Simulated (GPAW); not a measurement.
A computed Fe K-edge spectrum of one site in a crystal of Fe, with its zero at a photon energy of about 7107.1 eV (uncertain by a few eV). Method: GPAW, PBE, excited-electron core hole (neutral cell) in a small cell, dipole transitions, broadening that rises with energy.

Energy from the lowest empty level; intensity scaled to a mean of 1 over the first 20 eV:

```
E (eV)  intensity
  -2.0       0.00
  -1.0       0.01
   0.0       0.16
   1.0       0.33
   2.0       0.44
   3.0       0.54
   4.0       0.59
   5.0       0.57
   6.0       0.45
   7.0       0.51
   8.0       0.74
   9.0       0.97
  10.0       1.18
  11.0       1.29
  12.0       1.29
  13.0       1.30
  14.0       1.30
  15.0       1.33
  16.0       1.34
  17.0       1.42
  18.0       1.66
  19.0       1.79
  20.0       1.66
  21.0       1.38
  22.0       1.16
  23.0       1.04
  24.0       0.99
  25.0       1.01
  26.0       1.09
  27.0       1.20
  28.0       1.30
  29.0       1.33
  30.0       1.29
  31.0       1.21
  32.0       1.16
```

The database entry behind the starting cell differs from later determinations by our own check (an axis about 0.7 % long against later determinations), so it need not match the best structure at ambient conditions.

**Question.** Which coordination does this site have?

A K edge sees empty p states. The weak features of the first eV are p character mixed into the empty d bands; the main 4p edge lies above them. It is atom 1 of Fe (Im-3m), with 8 Fe at 2.50 Å and 6 Fe at 2.89 Å (cube and octahedron, as in bcc, site symmetry m-3m). Its main maxima below 30 eV lie at 4.5 eV (0.60), 19.0 eV (1.79) and 28.9 eV (1.33), with a pre-edge feature at 4.5 eV. A near-edge spectrum doesn't fix the structure by itself; it is matched against candidates. The hole lies in one spin channel, while the script sums the empty states of both and takes the lower zero; where the two channels are split, this blurs and shifts the curve. Quadrupole 1s→3d transitions, which feed the pre-edge, are not in the dipole spectrum. The spins start ferromagnetically in a simple order, which needn't be the measured one; gap and edge can depend on it. The holes are only 6.3 Å apart, so the shape is probably not converged with cell size; no larger cell was run here. The mesh is coarse (0.34 Å⁻¹ between points), so small maxima may be mesh ripples. Lifetime broadening is put in by hand, and intensities beyond about 20 eV depend on it and on the partial waves. The structure is a published determination, not relaxed.

What the underlying runs cost (GPAW, PBE, spin-polarised, Fe, cutoff 430 eV), all on 4 MPI ranks of Intel Xeon Platinum 8488C (Sapphire Rapids), shared host:

| run | atoms | k-mesh | spectrum's k-mesh | empty bands | core hole | wall time |
| --- | --- | --- | --- | --- | --- | --- |
| SCF | 1 | 12×12×12 | – | – | – | 8 s |
| core-level spectrum | 15 | 4×4×4 | 4×4×4 | 185 | XCH | 7.5 min |

[Banner, clock and machine lines of the logs are left out without a mark of their own.]

[Logs are printed without paths, hosts, clocks, repeated set-up lines and the standing remarks that a program may print on its own settings, such as how far it seeks lower states.]

[Hosts, paths, dates, database ids (printed as entryN), source tags and the programs' standing remarks are cut or masked in the printed files.]

[Lists of maxima count a maximum above −3 eV only where it reaches 4 % of the highest in the window and stands out from its surroundings by 2 % of it (1.5 % where it reaches 55 %); shoulders and weaker maxima are passed over, and of the rest the first, up to two pre-edge ones and the few strongest are named.]
